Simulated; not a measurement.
# AlN (F-43m): Pb_Al, q = +1, part 2 of 2

Aim: the structure, spin and electronic states of Pb_Al in AlN (F-43m) with charge +1. The model is a cell of 54 host atoms with 1 Al taken out and 1 Pb put in.

Plane-wave PAW DFT, r2SCAN; relaxation and single points of a defect supercell at fixed charge in a uniform background.

So far: The structure; Relaxation, r2SCAN.

**3. Single point on the relaxed structure**

Level of this step: plane-wave PAW DFT, r2SCAN; single point of a charged defect supercell on the structure relaxed with r2SCAN; PAW set soft_1.

Defect states can disperse in a cell of this size, so the energy is taken again at a 2×2×2 shifted mesh, on the relaxed structure. This run also reports how far each state near the gap is spread.

The sampling is now a 2×2×2 shifted mesh.

File qp1.point/input.yaml:

```yaml
crystal:
  checkpoint: "../qp1.relax.run"
  host: checkpoint
total_charge: 1
basis:
  ecutwfc: 500
  xc_grid: 2
hamiltonian:
  xc: r2scan
  pseudopotentials: { kind: paw, paw: { folder: soft_1 } }
kpoints:
  mp_grid: { grid: [2, 2, 2], shift: [0.5, 0.5, 0.5] }
scf:
  occupations: { method: fermi_dirac, width: 0.01 }
  max_iter: 100
output:
  forces: true
  eigenvalues: true
  charged_corrections:
    epsilon: 4.64
    static_epsilon: 8.51
    defect_position: [0.333333, 0.666667, 0.666667]
  eigenstates: { localisation: true }
  populations: true
  band_densities: [{ bands: [v1, v1] }, { bands: [c1, c1] }]
  write_density: true
  write_potential: true
  volumetric_format: npy
  elf: true
checkpoint:
  read: "../qp1.relax.run"
  write: "../qp1.point.run"
  compress: false
  write_wavefunctions: false
  write_every: 100000
```

Launch:

```sh
$ dft run input.yaml --threads 4 --pin off --max-ram 7536MiB --backend cpu --events-out ev --progress --plain --runs-dir out
```

Numbers of over 12 decimals in the logs are rounded to 6 here.

What it wrote:

```text
[...]
crystal.checkpoint: the structure is that of <dir>, a `relax` run, at its step 5: its result, under r2scan at a charge of 1 e; 54 atoms read, 0 with a starting moment; crystal.structure_sha256 for this input is
[...]
Crystal: 54 atoms, lattice volume = 563.102 Å³
Basis set: ecut = 500 eV, 14331 PW (Γ), exchange–correlation on 144×144×144 points (8 copies of the dense FFT grid, shifted against one another)
Bands: 167, of which v1, the nominal top of the filled ones, is band 113 counted from 1 (112 counted from 0)
Symmetry: 1 space group operations
[...]
k-points: 4 of 8 (time reversal used)
[...]
Stability of the state it starts from, as read at its close in the unpolarized treatment: not read negative (Ritz values of 1 − χ₀K, real part plus size of imaginary part, from 0.99 to 1.4, by its mixing steps under no symmetry)
[...]
SCF iter   7: F=-36453.436453 eV  HF=-36453.436453 eV  |F-HF|=8.74e-9  |Δ(HF+E_count)|=   1.52e-7  Δρ=2.30e-6  dr2=2.68e-8  dr2_τ=4.95e-9  ethr=4.42e-11  ⟨swp⟩=23.8  Hψ=7153  notcnv=0
SCF 1 converged in 7 iterations: F = -36453.436453 eV  dr2 = 2.68e-8
[...]
SCF converged after 7 iterations
Free energy (F): -36453.436453 eV
[...]
Internal energy: -36453.436453 eV  (E = F + TS)
E sigma→0 (E₀):  -36453.436453 eV
Fermi energy:    8.922632 eV
[...]
--- Forces (eV/Å), atoms counted from 1 ---
  atom   1  Al     0.03005505     0.04827465     0.04344207
  atom   2  N     -0.04008778    -0.04102765    -0.03692126
  [... 2 atoms left out ...]
  atom   5  Al     0.02157730     0.06600401     0.06916117
  [... 7 atoms left out ...]
  atom  13  Al     0.02268402     0.07070203     0.06310669
  [... 3 atoms left out ...]
  atom  17  Al     0.02248061     0.02334886     0.02425641
  atom  18  N      0.15145392    -0.03690598    -0.03534961
  [... 2 atoms left out ...]
  atom  21  Al     0.06524845     0.07502156     0.01736644
  [... 3 atoms left out ...]
  atom  25  Al     0.06484645     0.01748719     0.07680459
  [... 4 atoms left out ...]
  atom  30  N     -0.03170002     0.15162869    -0.03520450
  [... 3 atoms left out ...]
  atom  34  N     -0.03498057    -0.03588102     0.15013141
  atom  35  Pb    -0.01329335    -0.00045307    -0.00105501
  atom  36  N     -0.11439917    -0.11521189    -0.11347765
  [... 18 atoms left out ...]
  max |Σ_I F_I| component: 1.04e-2 eV/Å
--- Charged-cell corrections in eV (Makov–Payne, q = +1.000 e, ε = 4.640 of the electrons, 8.510 with the ions) ---
[...]
E_corr1          = +0.542727  (monopole, q²α_M/2εL)
  F Makov-Payne    = n/a  (the rows are of the electrons' constant alone; dft place-levels tells what screens the charge)
[...]
--- Band table (eV) ---
[...]
[... further k-points left out ...]
--- Löwdin populations: 54 sites ---
  site symbol       q [e]
     0     Al      1.8772
     1      N      6.0384
  [... 2 atoms left out ...]
     4     Al      1.8766
  [... 7 atoms left out ...]
    12     Al      1.8766
  [... 3 atoms left out ...]
    16     Al      1.8760
    17      N      5.9567
  [... 2 atoms left out ...]
    20     Al      1.8767
  [... 3 atoms left out ...]
    24     Al      1.8767
  [... 4 atoms left out ...]
    29      N      5.9563
  [... 3 atoms left out ...]
    33      N      5.9563
    34     Pb     12.6828
    35      N      5.9504
  [... 18 atoms left out ...]
  spilling = 0.007755 (of n_electrons = 226.000000)
--- Band densities, each state counted as filled ---
  window                                       electrons  max residual (eV)  cut levels
  bands: [v1, v1]                               2.000000             2.7e-9           1
  bands: [c1, c1]                               2.000000             1.8e-4           0
```

It took 51 s on 4 threads of Arm Neoverse V1, shared host; peak memory 2.6 GiB.

Reading the cycles: dr2 is the Hartree energy of the density residual (eV), the measure of convergence; HF is the Harris–Foulkes estimate of the energy, which meets the free energy F at convergence.

Under r2SCAN at a 2×2×2 shifted mesh the largest force component on this structure is 0.15 eV/Å, so it isn't at rest in these settings.

From eigenstates.tsv, first k-point; energies on the run's zero. The participation number counts the atoms that a state is spread over, of 54; bands count from 0.

```csv
spin,band,energy (eV),occupation,participation,largest share on,share
both,107,6.796,2.00,26.2,N28,0.09
both,108,6.797,2.00,26.1,N16,0.09
both,109,6.886,2.00,27.1,N50,0.07
both,110,6.887,2.00,27.1,N30,0.08
both,111,7.095,2.00,33.3,N2,0.05
both,112,7.095,2.00,33.3,N44,0.05
both,113,10.743,0.00,7.9,Pb35,0.23
both,114,12.205,0.00,48.5,Pb35,0.05
both,115,12.263,0.00,48.2,Pb35,0.05
both,116,12.263,0.00,48.2,Pb35,0.05
both,117,12.677,0.00,47.2,Pb35,0.06
```

Under r2SCAN at the first k-point of a 2×2×2 shifted mesh, the highest filled state is spread over 33 of 54 atoms, and the lowest empty one, 3.65 eV above it, is spread over 8 of 54 atoms.

Valence electrons by atom (Löwdin), nearest atoms first, with the excess over far atoms of the same element, which can also hold differences between inequivalent host sites (the log counts sites from 0):

```csv
atom,distance from the centre (Å),electrons,excess
Pb35,0.03,12.683,-
N18,2.09,5.957,-0.088
N34,2.09,5.956,-0.089
N30,2.10,5.956,-0.089
N36,2.14,5.950,-0.094
Al5,3.14,1.877,0.002
Al13,3.14,1.877,0.002
Al17,3.14,1.876,0.001
```

Smooth density of the highest filled band in the ac plane at fractional y = 0.667, through the centre, with atoms of Al and Pb within 0.45 Å of it.

Ten steps, logarithmic in the rise over the least value, from '0' (0.00 × 1e-2 Å⁻³) to '9' (2.31 × 1e-2 Å⁻³), each cell a mean:
```
11123432111234432112244431
54322221244322213454322223
66542211356653114677642124
78764321247775323689864224
57886444225787533579987423
35787545522577642357998632
13577536640256652123688741
11355536764324442011356641
11233323576531221111234431
44322111355442112444311113
67653112344443223566531124
68875312467654223578864224
57997532357875322479986323
35798752246887531247997522
12578763123688752124787631
01256653111367652112456531
11123442111234542111233321
44322212354322222454311112
56643112567653114677531113
67875312468875323688863213
57997532358997533579986422
35899752125899742347998631
12578753113688752124788741
01346653112467752112467641
```
Columns run along a (9.3 Å), rows up along c (9.3 Å). Atoms in or near the plane, at fractional coordinates: Al at (0.00, 0.01), Al at (0.00, 0.33), Al at (0.00, 0.67), Al at (0.33, 0.01), Al at (0.33, 0.33), Pb at (0.34, 0.67), Al at (0.67, 0.00), Al at (0.67, 0.33), Al at (0.68, 0.67).

Smooth density of the lowest empty band in the ac plane at fractional y = 0.667, through the centre, with atoms of Al and Pb within 0.45 Å of it.

Ten even steps from '0' (-0.19 Å⁻³) to '9' (0.11 Å⁻³), each cell a mean:
```
66666666666666666666666666
66666666666666666666666666
66666666666666666666666666
66666777666666666666666666
66776689867876666666666666
66787689976886666666666666
66676686467676666666666666
66666686007866666666666666
66666689516987666666666666
66666679978997666666666666
66666667777777666666666666
66666666666666666666666666
66666666667876666666666666
66666666666876666666666666
66666666666666666666666666
66666666666666666666666666
66666666666666666666666666
66666666666666666666666666
66666666666666666666666666
66666666666666666666666666
66666666666666666666666666
66666666666666666666666666
66666666666666666666666666
66666666666666666666666666
```
Columns run along a (9.3 Å), rows up along c (9.3 Å). Atoms in or near the plane, at fractional coordinates: Al at (0.00, 0.01), Al at (0.00, 0.33), Al at (0.00, 0.67), Al at (0.33, 0.01), Al at (0.33, 0.33), Pb at (0.34, 0.67), Al at (0.67, 0.00), Al at (0.67, 0.33), Al at (0.68, 0.67).

Valence density in the ac plane at fractional y = 0.667, through the centre, with atoms of Al and Pb within 0.45 Å of it. It is the smooth field of the valence electrons, not physical close to the nuclei.

Ten steps, logarithmic in the rise over the least value, from '0' (0.1 e/Å³) to '9' (7.3 e/Å³), each cell a mean:
```
00122221001122221001222210
22211111122211011222111112
34321001234431001334321012
45542212234543111345432112
45554344334554321345653212
35554467754555421245654322
23444478986444431124554320
01333368998533320002333310
00121247998642111001222210
22211124788642111222211111
34331002455532001334321012
34543111234432101345532112
35654311234543211345653212
34565421234554321245654321
13455431124555421134554320
01333331002344320012333320
00122221001222221001222210
22211111122211111222211111
34331001234321001334321012
34543111245542101345432112
35654321245654211345653212
34665421235665321245654311
13455431024555420134554310
01333331002333320002333310
```
Columns run along a (9.3 Å), rows up along c (9.3 Å). Atoms in or near the plane, at fractional coordinates: Al at (0.00, 0.01), Al at (0.00, 0.33), Al at (0.00, 0.67), Al at (0.33, 0.01), Al at (0.33, 0.33), Pb at (0.34, 0.67), Al at (0.67, 0.00), Al at (0.67, 0.33), Al at (0.68, 0.67).

From the caveats of place-levels on the r2SCAN run of this state at a 2×2×2 shifted mesh, each cut to its opening words:

- charge +1: its alignment with the host at atomic sites is doubtful: the mean over the far sites moves by +0.0660 eV from their farther parts to their nearer, more than [...]

**4. Results**

```json
{
  "charge": "+1",
  "total moment": "none, the run has no spin polarisation",
  "energy gained in the first finished relaxation of this state as set up": "4.45 eV, from the randomly displaced start",
  "largest displacement from the ideal sites": "0.24 Å",
  "neighbours of Pb35": "N 2.10, N 2.10, N 2.10, N 2.11, Al 3.14, Al 3.14, Al 3.14, Al 3.15, Al 3.15, Al 3.15, Al 3.15, Al 3.15, Al 3.15, Al 3.17 Å",
  "correction by place-levels, image charge and alignment (r2SCAN)": "0.75 eV",
  "move of Pb35 off its site": "0.02 Å",
  "highest filled state at the first k-point": "spread over 33 of 54 atoms",
  "lowest empty state at the first k-point": "3.65 eV above it, spread over 8 of 54 atoms"
}
```

What this shows: At charge +1 the cell relaxes by 4.45 eV from its start (a figure that depends in part on that start) in its first finished relaxation; after the last one (r2SCAN) atoms stand up to 0.24 Å from the ideal sites; at the first k-point the highest filled state is spread over 33 of 54 atoms and the lowest empty one lies 3.65 eV above it. place-levels (r2SCAN) holds charge +1 at 0 μB (lowest) and 2 μB (3.24 eV over the lowest), and puts (+1/0) at 3.23 eV above the valence top, with a gap of 3.92 eV. The energy fell by 4.446 eV from the randomly displaced start; against the sites as typed, N36 ends farthest off, by 0.24 Å, once the mean shift is taken out. Against a neutral run at the same places, place-levels reads the difference in charge as narrow (1.11 Å where it is widest against the cell, wide from 1.31 Å); the carrier so read can be that of either run. Limits: r2SCAN makes the gap too small and tends to spread out bound carriers; spin–orbit coupling, which can matter with heavy atoms, is left out; force components of up to 0.15 eV/Å remain in a run at the final settings.

[Logs are printed without paths, hosts, clocks, repeated set-up lines and the standing remarks that a program may print on its own settings, such as how far it seeks lower states.]

[Hosts, paths, dates, database ids (printed as entryN), source tags and the programs' standing remarks are cut or masked in the printed files.]

[A defect's name tells the site on which it was built; relaxed atoms can leave that site.]

[For some hosts the program warned that the k-mesh of the response run may be too coarse for force constants and the static dielectric constant; such warnings are not shown here.]
